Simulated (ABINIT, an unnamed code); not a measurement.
# Do two plane-wave codes agree on LiBr (Fm-3m)?, part 2 of 2

At matched settings, how closely do two programs agree for LiBr (Fm-3m)?

ABINIT 10.8.3.22 (patched build) and the unnamed code; PBE and many-body steps on it, plane waves. Known limits of the many-body steps: not at the basis limit; no spin-orbit coupling; coarse k mesh.

So far. Step 3 (Screening, 4×4×4 mesh, 55 bands, screening to 141.5 eV): Local fields lower ε∞ by 16 %. On a Γ-centred mesh this coarse the value itself is usually too large, while a short band sum pulls it down. Step 4 (ABINIT, norm-conserving, Godby-Needs plasmon pole): The gap on the mesh goes from 4.94 eV to 6.95 eV, a correction of +2.01 eV.

## (6) ABINIT, norm-conserving, contour deformation

This step: G0W0 on PBE, plane waves, norm-conserving pseudopotentials.

Contents of run.abi:

```
acell 3*1.0 Angstrom
rprim 
  0.000000000000 2.750650000000 2.750650000000
  2.750650000000 0.000000000000 2.750650000000
  2.750650000000 2.750650000000 0.000000000000
ntypat 2
znucl 3 35
natom 2
typat 1 2
xred 
  0.000000000000 0.000000000000 0.000000000000
  0.500000000000 0.500000000000 0.500000000000
pp_dirpath "pseudos"
pseudos "Li.upf, Br.upf"
ecut 33
ngkpt 4 4 4
nshiftk 1
shiftk 0 0 0
kptopt 1
chksymbreak 0
istwfk *1
occopt 1
irdwfk 1
optdriver 4
nband 55
gwcalctyp 2
ecutsigx 33
symsigma 1
nkptgw 1
kptgw 
  0.0000000000 0.0000000000 0.0000000000
bdgw 
  3 9
ecuteps 5.2
irdscr 1
indata_prefix "in"
outdata_prefix "out"
tmpdata_prefix "tmp"
```

Command:

```bash
$ abinit run.abi > log
```

Numbers of over 12 decimals in the logs are rounded to 6 here.

Log:

```text
.Version 10.8.3.22 of ABINIT. v10.8.2 released Aug 2026.

 Symmetries : space group Fm -3 m (#225); Bravais cF (face-center cubic)
[... echo of the input left out ...]
== DATASET  1 ==================================================================
-   mpi_nproc: 1, omp_nthreads: -1 (-1 if OMP is not activated)

--- !DatasetInfo
iteration_state: {dtset: 1, }
dimensions: {natom: 2, nkpt: 8, mband: 55, nsppol: 1, nspinor: 1, nspden: 1, mpw: 2637, }
cutoff_energies: {ecut:  33.0, pawecutdg:  -1.0, }
electrons: {nelect:   1.00000000E+01, charge:   0.00000000E+00, occopt:   1.00000000E+00, tsmear:   1.00000000E-02, }

 SIGMA: Calculation of the GW corrections

 Based on a program developped by R.W. Godby, V. Olevano, G. Onida, and L. Reining.
 Incorporated in ABINIT by V. Olevano, G.-M. Rignanese, and M. Torrent.
.Using double precision arithmetic ; gwpc =  8

[... cell and pseudopotentials left out ...]
--------------------------------------------------------------------------------

 ==== K-mesh for the wavefunctions ====
 Number of points in the irreducible wedge :     8
[... list of points left out ...]
 Together with 48 symmetry operations and time-reversal symmetry
 yields    64 points in the full Brillouin Zone.

 ==== Q-mesh for screening function ====
 Number of points in the irreducible wedge :     8
[... list of points left out ...]
 Together with 48 symmetry operations and time-reversal symmetry
 yields    64 points in the full Brillouin Zone.

 vcoul_init : cutoff-mode = AUXILIARY_FUNCTION
 q-points for optical limit:   1
     1)      0.000010    0.000020    0.000030
 setmesh: FFT mesh size selected  =    40x   40x   40
          total number of points  =        64000

 Number of electrons calculated from density =   10.0000; Expected =   10.0000
[...]
number of symmetry operations                      48
 number of k-points in BZ                           64
 number of q-points in BZ                           64
 number of frequencies for dSigma/dE                 9
 frequency step for dSigma/dE [eV]                0.25
 number of omega for Sigma on real axis              0
 max omega for Sigma on real axis  [eV]           0.00
 zcut for avoiding poles [eV]                     0.10

 EPSILON^-1 parameters (SCR file):
 dimension of the eps^-1 matrix on file            169
 dimension of the eps^-1 matrix used               169
 number of plane-waves for wavefunctions          2637
 number of bands                                    55
 number of q-points in IBZ                           8
 number of frequencies                              24
 number of real frequencies                         16
 number of imag frequencies                          8

 matrix elements of self-energy operator (all in [eV])

 Perturbative Calculation

--- !SelfEnergy_ee
iteration_state: {dtset: 1, }
kpoint     : [   0.000,    0.000,    0.000, ]
spin       : 1
KS_gap     :    4.938
QP_gap     :    6.930
Delta_QP_KS:    1.992
data: !SigmaeeData |
     Band     E0 <VxcDFT>   SigX SigC(E0)      Z dSigC/dE  Sig(E)    E-E0       E
        3   0.621 -13.199 -16.749   2.030   0.798  -0.253 -14.412  -1.213  -0.592
        3   0.000   0.000   0.000   0.000   0.000   0.000   0.000   0.000   0.000
        4   0.621 -13.199 -16.749   2.030   0.798  -0.253 -14.412  -1.213  -0.592
[...]
9  11.140  -8.410  -3.721  -3.533   0.822  -0.217  -7.460   0.951  12.091
        9   0.000   0.000   0.000  -0.005   0.000   0.000  -0.004  -0.004  -0.004

== END DATASET(S) ==============================================================
================================================================================

 -outvars: echo values of variables after computation  --------
           etotal      0.0000000000E+00
            nband          55
             nkpt           8
          spgroup         225
 [... the other variables as echoed above ...]

 Calculation completed.
```

Numbers from this step:

* G0W0 gap on the points computed: 6.93 eV
* starting gap on the mesh: 4.938 eV
* k of the valence top: 0, 0, 0
* k of the conduction bottom: 0, 0, 0
* Z at the valence top: 0.798
* Z at the conduction bottom: 0.836
* least direct G0W0 gap on the computed points: 6.93 eV

Against G0W0 in ABINIT (4×4×4 mesh, 55 bands, screening to 141.5 eV, Godby-Needs plasmon pole), the gap moves by −0.016 eV.

## (7) the unnamed code, norm-conserving, Godby-Needs plasmon pole

This step: unnamed code; G0W0 on PBE, plane waves, norm-conserving pseudopotentials.

G0W0 replaces the xc potential by the self-energy, built once from these orbitals. Only a window of levels is corrected, while the sums run over the empty bands that the input names.

Contents of input.yaml:

```yaml
crystal:
  lattice:
    - [0.0, 2.75065, 2.75065]
    - [2.75065, 0.0, 2.75065]
    - [2.75065, 2.75065, 0.0]
  atoms:
    - { symbol: Li, position: [0.0, 0.0, 0.0] }
    - { symbol: Br, position: [0.5, 0.5, 0.5] }
kpoints:
  mp_grid: { grid: [4, 4, 4] }
hamiltonian:
  xc: pbe
  pseudopotentials: { kind: nc, accuracy: standard }
scf:
  occupations: { method: fixed }
gw:
  n_empty_bands: 50
  ecut_chi: 141.5
  qp_bands: [v2, c2]
  qp_kpoints: [[0.0, 0.0, 0.0]]
  screening: { model: godby_needs }
  pair_densities: pseudo
  plasmon_pole_fit_frequency: 18.2008
basis:
  ecutwfc: 897.98
```

Command:

```bash
$ dft run input.yaml --threads 1 --pin off --max-ram 1382MiB --backend cpu --events-out ev --progress --plain --runs-dir out
```

Log:

```text
Warning: basis.ecutwfc = 897.98 eV is below the records' recommended 1006.821291 eV, and the density's cutoff is lower with it unless basis.ecutrho_ratio is high enough to keep the records' density cutoff: compare with a run at a higher cutoff
Engine: dft, aarch64-unknown-linux-gnu
Pseudopotentials: kind: nc
Pseudopotential: Li, nc, valence charge 3, recommended cutoff 1006.821291 eV (normal), Li.nc.paw (PseudoDojo's, or run here from an input of PseudoDojo's; its table is named by hamiltonian.pseudopotentials.accuracy)
Pseudopotential: Br, nc, valence charge 7, recommended cutoff 625.861884 eV (normal), Br.nc.paw (PseudoDojo's, or run here from an input of PseudoDojo's; its table is named by hamiltonian.pseudopotentials.accuracy)
Functional definition: PBE
  parameter kappa = 0.804
  parameter beta = 0.066725
  exchange = pbe_x(kappa = kappa, mu = beta*pi^2/3)
  correlation = pbe_c(beta = beta)
Crystal: 2 atoms, lattice volume = 41.623 Å³
Basis set: ecut = 897.98 eV, 2637 PW (Γ)
Bands: 9, of which v1, the nominal top of the filled ones, is band 5 counted from 1 (4 counted from 0)
Symmetry: 48 space group operations
Space group: Fm-3m (ITA 225), of the structure as read, at distance tolerance 3.5e-5 Å
k-points: 8 of 64
Non-local potential: Li, projectors of the file, l = 0: 2, l = 1: 2
Non-local potential: Br, projectors of the file, l = 0: 2, l = 1: 2, l = 2: 2
Initial density: superposition of atomic densities (chi_scale 0.1, normalization cell, long waves kept (reshape's long-wave potential 0.00 eV rms))
Initial wavefunctions: pseudopotential atomic-orbital guess
Functional: x = pbe(κ = 0.804, μ = 0.219515), c = pbe(β = 0.066725)
SCF iter   1: F=—  HF=-627.330389 eV  |F-HF|=—  |Δ(HF+E_count)|=         —  Δρ=2.87e-2  dr2=1.82e-1  ethr=3.10e-3  ⟨swp⟩=4.5  Hψ=458  notcnv=0  defer=11
preconditioner: auto → none  [insulator: Δε(μ)=4.595 eV  Ē_g=12.640 eV  n_scr=8 (ndim 8)  ℏωp=16.3 eV  f_vac=0.000  ε∞_Penn≈2.7]
SCF iter   2: F=—  HF=-627.249595 eV  |F-HF|=—  |Δ(HF+E_count)|=   8.08e-2  Δρ=1.14e-2  dr2=3.36e-2  ethr=1.82e-3  ⟨swp⟩=2.2  Hψ=159  notcnv=0  defer=12
SCF iter   3: F=—  HF=-627.240655 eV  |F-HF|=—  |Δ(HF+E_count)|=   8.94e-3  Δρ=1.87e-3  dr2=6.50e-4  ethr=3.36e-4  ⟨swp⟩=2.5  Hψ=137  notcnv=0  defer=12
SCF iter   4: F=—  HF=-627.240900 eV  |F-HF|=—  |Δ(HF+E_count)|=   2.45e-4  Δρ=7.16e-4  dr2=6.66e-5  ethr=6.50e-6  ⟨swp⟩=2.5  Hψ=117  notcnv=0  defer=13
SCF iter   5: F=—  HF=-627.240976 eV  |F-HF|=—  |Δ(HF+E_count)|=   7.63e-5  Δρ=6.81e-5  dr2=9.68e-7  ethr=6.66e-7  ⟨swp⟩=2.0  Hψ=119  notcnv=0  defer=12
SCF iter   6: F=-627.240978 eV  HF=-627.240978 eV  |F-HF|=1.10e-8  |Δ(HF+E_count)|=   1.78e-6  Δρ=6.35e-6  dr2=6.79e-9  ethr=1.00e-9  ⟨swp⟩=6.0  Hψ=419  notcnv=0
SCF 1 converged in 6 iterations: F = -627.240978 eV  dr2 = 6.79e-9
NSCF: frozen V_eff on 8 k-points
G₀W₀ screening: q 1/8
[... further progress lines ...]
NSCF: frozen V_eff on 1 k-points
SCF converged after 6 iterations
Free energy (F): -627.240978 eV
Harris-Foulkes:  -627.240978 eV  (|F-HF|=1.10e-8)
Internal energy: -627.240978 eV  (E = F + TS)
E sigma→0 (E₀):  -627.240978 eV
Fermi energy:    2.023673 eV
--- Per-component energies (eV) ---
  E_band       = -102.279150
  E_kinetic    = 261.018901
  E_local      = -315.121737  (includes V_loc(G=0)·N_el)
  E_nonlocal   = -66.404418
  E_hartree    = 88.967123
  E_xc         = -187.775742
  E_vxc        = -159.705702  (∫ρ·V_xc dr)
  E_ewald      = -407.925104
  E_smearing   = -0.000000  (= −TS)
  E_closure    = 0.000000  (closes the sum)
  Σ components = -627.240978   (vs F -627.240978, Δ=0.00e0)
--- Band table (eV; the first three rows and the last of 8) ---
  k-point 0: bands = ["-42.3483", "-11.4078", "2.0237", "2.0237", "2.0237", "6.9585", "12.5381", "12.5381", "12.5381"]
  k-point 1: bands = ["-42.3473", "-11.1847", "0.3505", "1.8855", "1.8855", "7.9905", "11.2231", "11.2231", "11.7610"]
  k-point 2: bands = ["-42.3466", "-10.9376", "-0.8527", "1.7624", "1.7624", "7.6483", "10.1319", "10.1319", "13.7749"]
  k-point 7: bands = ["-42.3463", "-10.7521", "-0.1133", "-0.1133", "0.8855", "10.0344", "10.5936", "11.4764", "11.4764"]
--- G₀W₀: ω_p = 18.2008 eV, 64 q-points, 50 empty bands' worth ---
  eigenvalues of the whole cell's RPA ε∞ on this k-mesh (on a slab, of 1 + 4πα/V) = 3.3235, 3.3235, 3.3235; static W/v taken at q = 0 is 0.300883
  GN-PPA: 385852/1588627 pairs with Re ω̃² < 0 across q-mesh
  bands read: the sum over 55 bands ends inside a degenerate multiplet in 4 slots, whose members it reads at an even weight; the widest, k=0: bands 55 to 57 (counted from 1) at 1/3 each
    ik  band        ε_KS         Σx   Σc(E_QP)       V_xc       Z   E_QP_lin       E_QP  E_QP is
     0     4      2.0237   -16.8641     2.4026   -13.1970  0.8066     0.7478     0.7592  root
     0     5      2.0237   -16.8641     2.4026   -13.1970  0.8066     0.7478     0.7592  root
     0     6      6.9585    -4.2785    -3.4752    -8.5008  0.8391     7.7093     7.7057  root
     0     7     12.5381    -3.7214    -3.7602    -8.4111  0.8433    13.4861    13.4677  root
```

Run time: 6.5 s. Hardware: 1 thread; peak memory 0.32 GiB.

Numbers from this step:

* G0W0 gap on the points computed: 6.946 eV
* starting gap on the mesh: 4.935 eV
* Z at the valence top: 0.8066
* Z at the conduction bottom: 0.8391
* k of the valence top: 0, 0, 0
* k of the conduction bottom: 0, 0, 0
* gap by the linearised equation: 6.961 eV

Against G0W0 in ABINIT (4×4×4 mesh, 55 bands, screening to 141.5 eV, Godby-Needs plasmon pole), the gap moves by +0.0005 eV.

## (8) the unnamed code, PAW, contour deformation

This step: G0W0 on PBE, plane waves, PAW.

input.yaml, the sections that differ from step 7:

```yaml
hamiltonian:
  xc: pbe
gw:
  n_empty_bands: 50
  ecut_chi: 141.5
  qp_bands: [v2, c2]
  qp_kpoints: [[0.0, 0.0, 0.0]]
  screening: { model: contour_deformation }
# crystal, kpoints, scf: as in step 7
# basis: removed
```

Log:

```text
[...]
Crystal: 2 atoms, lattice volume = 41.623 Å³
Basis set: ecut = 420 eV, 869 PW (Γ)
Bands: 9, of which v1, the nominal top of the filled ones, is band 5 counted from 1 (4 counted from 0)
Symmetry: 48 space group operations
[...]
k-points: 8 of 64
[...]
SCF iter   1: F=—  HF=-2990.948760 eV  |F-HF|=—  |Δ(HF+E_count)|=         —  Δρ=1.91e-4  dr2=1.32e-5  ethr=1.77e-3  ⟨swp⟩=5.5  Hψ=447  notcnv=0  defer=11
[...]
SCF iter   6: F=-2990.948776 eV  HF=-2990.948776 eV  |F-HF|=4.87e-11  |Δ(HF+E_count)|=   1.04e-9  Δρ=8.11e-7  dr2=2.44e-10  ethr=5.58e-11  ⟨swp⟩=5.2  Hψ=379  notcnv=0
SCF 1 converged in 6 iterations: F = -2990.948776 eV  dr2 = 2.44e-10
[...]
NSCF: frozen V_eff on 8 k-points
G₀W₀ screening: q 1/8
[... further progress lines ...]
[...]
SCF converged after 6 iterations
Free energy (F): -2990.948776 eV
[...]
Internal energy: -2990.948776 eV  (E = F + TS)
E sigma→0 (E₀):  -2990.948776 eV
Fermi energy:    2.048379 eV
[...]
--- Band table (eV; the first three rows and the last of 8) ---
[...]
--- G₀W₀: contour deformation, 5 samples at zero and on the imaginary axis and 2 off it, 64 q-points, 50 empty bands' worth ---
[...]
0     4      2.0484   -19.9237     2.4036   -16.2631  0.7999     0.7744     0.7913  root
     0     5      2.0484   -19.9237     2.4036   -16.2631  0.7999     0.7744     0.7913  root
     0     6      6.9828    -6.1265    -3.4573   -10.3677  0.8358     7.7720     7.7667  root
     0     7     12.5572    -4.3869    -3.8111    -9.0953  0.8219    13.4640    13.4544  root
```

The job ended after 3.5 s (1 thread; peak memory 0.26 GiB).

This step gave:

```yaml
g0w0_gap_on_the_points_computed: 6.975 eV
starting_gap_on_the_mesh: 4.934 eV
z_at_the_valence_top: 0.7999
z_at_the_conduction_bottom: 0.8358
k_of_the_valence_top: 0, 0, 0
k_of_the_conduction_bottom: 0, 0, 0
gap_by_the_linearised_equation: 6.998 eV
```

Against G0W0 in ABINIT (4×4×4 mesh, 55 bands, screening to 141.5 eV, contour deformation), the gap moves by +0.045 eV.

## (9) the unnamed code, norm-conserving, contour deformation

This step: G0W0 on PBE, plane waves, norm-conserving pseudopotentials.

input.yaml, as its differences from that of step 8:

```diff
@@ -12,2 +12,3 @@
   xc: pbe
+  pseudopotentials: { kind: nc, accuracy: standard }
 scf:
@@ -20 +21,4 @@
   screening: { model: contour_deformation }
+  pair_densities: pseudo
+basis:
+  ecutwfc: 897.98
```

Log:

```text
[...]
Crystal: 2 atoms, lattice volume = 41.623 Å³
Basis set: ecut = 897.98 eV, 2637 PW (Γ)
Bands: 9, of which v1, the nominal top of the filled ones, is band 5 counted from 1 (4 counted from 0)
Symmetry: 48 space group operations
[...]
k-points: 8 of 64
[...]
E sigma→0 (E₀):  -627.240978 eV
Fermi energy:    2.023673 eV
[...]
--- Band table (eV; the first three rows and the last of 8) ---
[...]
0     4      2.0237   -16.8641     2.3847   -13.1970  0.7988     0.7237     0.7413  root
     0     5      2.0237   -16.8641     2.3847   -13.1970  0.7988     0.7237     0.7413  root
     0     6      6.9585    -4.2785    -3.4906    -8.5008  0.8355     7.6948     7.6903  root
     0     7     12.5381    -3.7214    -3.7880    -8.4111  0.8219    13.4495    13.4398  root
[key lines of the parts left out:]
SCF converged after 6 iterations
Free energy (F): -627.240978 eV
```

Elapsed: 6.8 s, on 1 thread; peak memory 0.27 GiB.

This step gave:

```
G0W0 gap on the points computed : 6.949 eV
starting gap on the mesh        : 4.935 eV
k of the valence top            : 0, 0, 0
k of the conduction bottom      : 0, 0, 0
gap by the linearised equation  : 6.971 eV
```

Against G0W0 in ABINIT (4×4×4 mesh, 55 bands, screening to 141.5 eV, contour deformation), the gap moves by +0.019 eV.

## (10) The runs together

Times are wall times on the hardware named with each run, good to a factor of about two.

```tsv
run	mesh	bands	screening cutoff (eV)	DFT gap (eV)	gap on the mesh (eV)	direct (eV)	ε∞ used	time
ABINIT, norm-conserving, Godby-Needs plasmon pole	4×4×4	55	141.5	4.938	6.946	6.946	3.32	-
ABINIT, norm-conserving, contour deformation	4×4×4	55	141.5	4.938	6.930	6.930	3.33	-
unnamed code, norm-conserving, Godby-Needs plasmon pole	4×4×4	55	141.5	4.935	6.946	-	3.32	6.5 s
unnamed code, PAW, contour deformation	4×4×4	55	141.5	4.934	6.975	-	3.32	3.5 s
unnamed code, norm-conserving, contour deformation	4×4×4	55	141.5	4.935	6.949	-	3.32	6.8 s
```

## (11) What came out

| Item | Value |
| --- | --- |
| ABINIT, norm-conserving, Godby-Needs plasmon pole | 6.946 eV |
| ABINIT, norm-conserving, contour deformation | 6.930 eV |
| unnamed code, norm-conserving, Godby-Needs plasmon pole | 6.946 eV |
| unnamed code, PAW, contour deformation | 6.975 eV |
| unnamed code, norm-conserving, contour deformation | 6.949 eV |
| known limits | not at the basis limit; no spin-orbit coupling; coarse k mesh |

In words: unnamed code, norm-conserving, Godby-Needs plasmon pole lies +0.0005 eV from ABINIT, norm-conserving, Godby-Needs plasmon pole; the starts differ by −0.003 eV and the shifts by +0.004 eV. The unnamed code solves the quasiparticle equation for its root while ABINIT linearises it; linearised, the unnamed code gives 6.962 eV, +0.016 eV from ABINIT. The unnamed code, PAW, contour deformation lies +0.045 eV from ABINIT, norm-conserving, contour deformation; the starts differ by −0.004 eV and the shifts by +0.049 eV. The unnamed code solves the quasiparticle equation for its root while ABINIT linearises it; linearised, the unnamed code gives 6.998 eV, +0.068 eV from ABINIT. The unnamed code, norm-conserving, contour deformation lies +0.019 eV from ABINIT, norm-conserving, contour deformation; the starts differ by −0.003 eV and the shifts by +0.022 eV. The unnamed code solves the quasiparticle equation for its root while ABINIT linearises it; linearised, the unnamed code gives 6.971 eV, +0.041 eV from ABINIT. Rows with PAW differ in potentials and in the treatment of core-valence exchange; only pairs with norm-conserving files and the same frequency model test the programs themselves. The unnamed code builds its density on the GW mesh itself and its time holds the whole chain; ABINIT read a density from a denser mesh. Bands and cutoff are finite, so the gap is not at the basis limit. The miss can reach some tenths of an eV and take either sign; the mesh is an error of its own. In the G0W0 runs levels were corrected at 1 k point alone, so a gap called «on the mesh» is the least over those, and an edge elsewhere would be missed. The 4×4×4 mesh is coarse for this cell (its supercell is 16 Å along the shortest edge). The RPA ε∞ on it, from the PBE start, is 3.32; such meshes misread the long-range screening, most where the gap is narrow. The many-body steps are scalar-relativistic: spin-orbit coupling is not in them.

[Paths, hosts, dates, memory and timing lines, banners, echoed tables and standing remarks are left out of the program output.]

[Logs are printed without paths, hosts, clocks, repeated set-up lines and the standing remarks that a program may print on its own settings, such as how far it seeks lower states.]

[Runs of the session that timed out or met a known fault of the program may be left out.]

[Hosts, paths, dates, database ids (printed as entryN), source tags and the programs' standing remarks are cut or masked in the printed files.]

[G0W0 gaps are taken among the corrected bands and points alone; a level outside them can change the order at an edge.]

[Where the unnamed code stands beside ABINIT at settings called matched, ABINIT's density can come from a denser mesh and the files from another edition; pairs whose starting gaps differed by over 0.03 eV were left out, so agreement reads better than it is.]
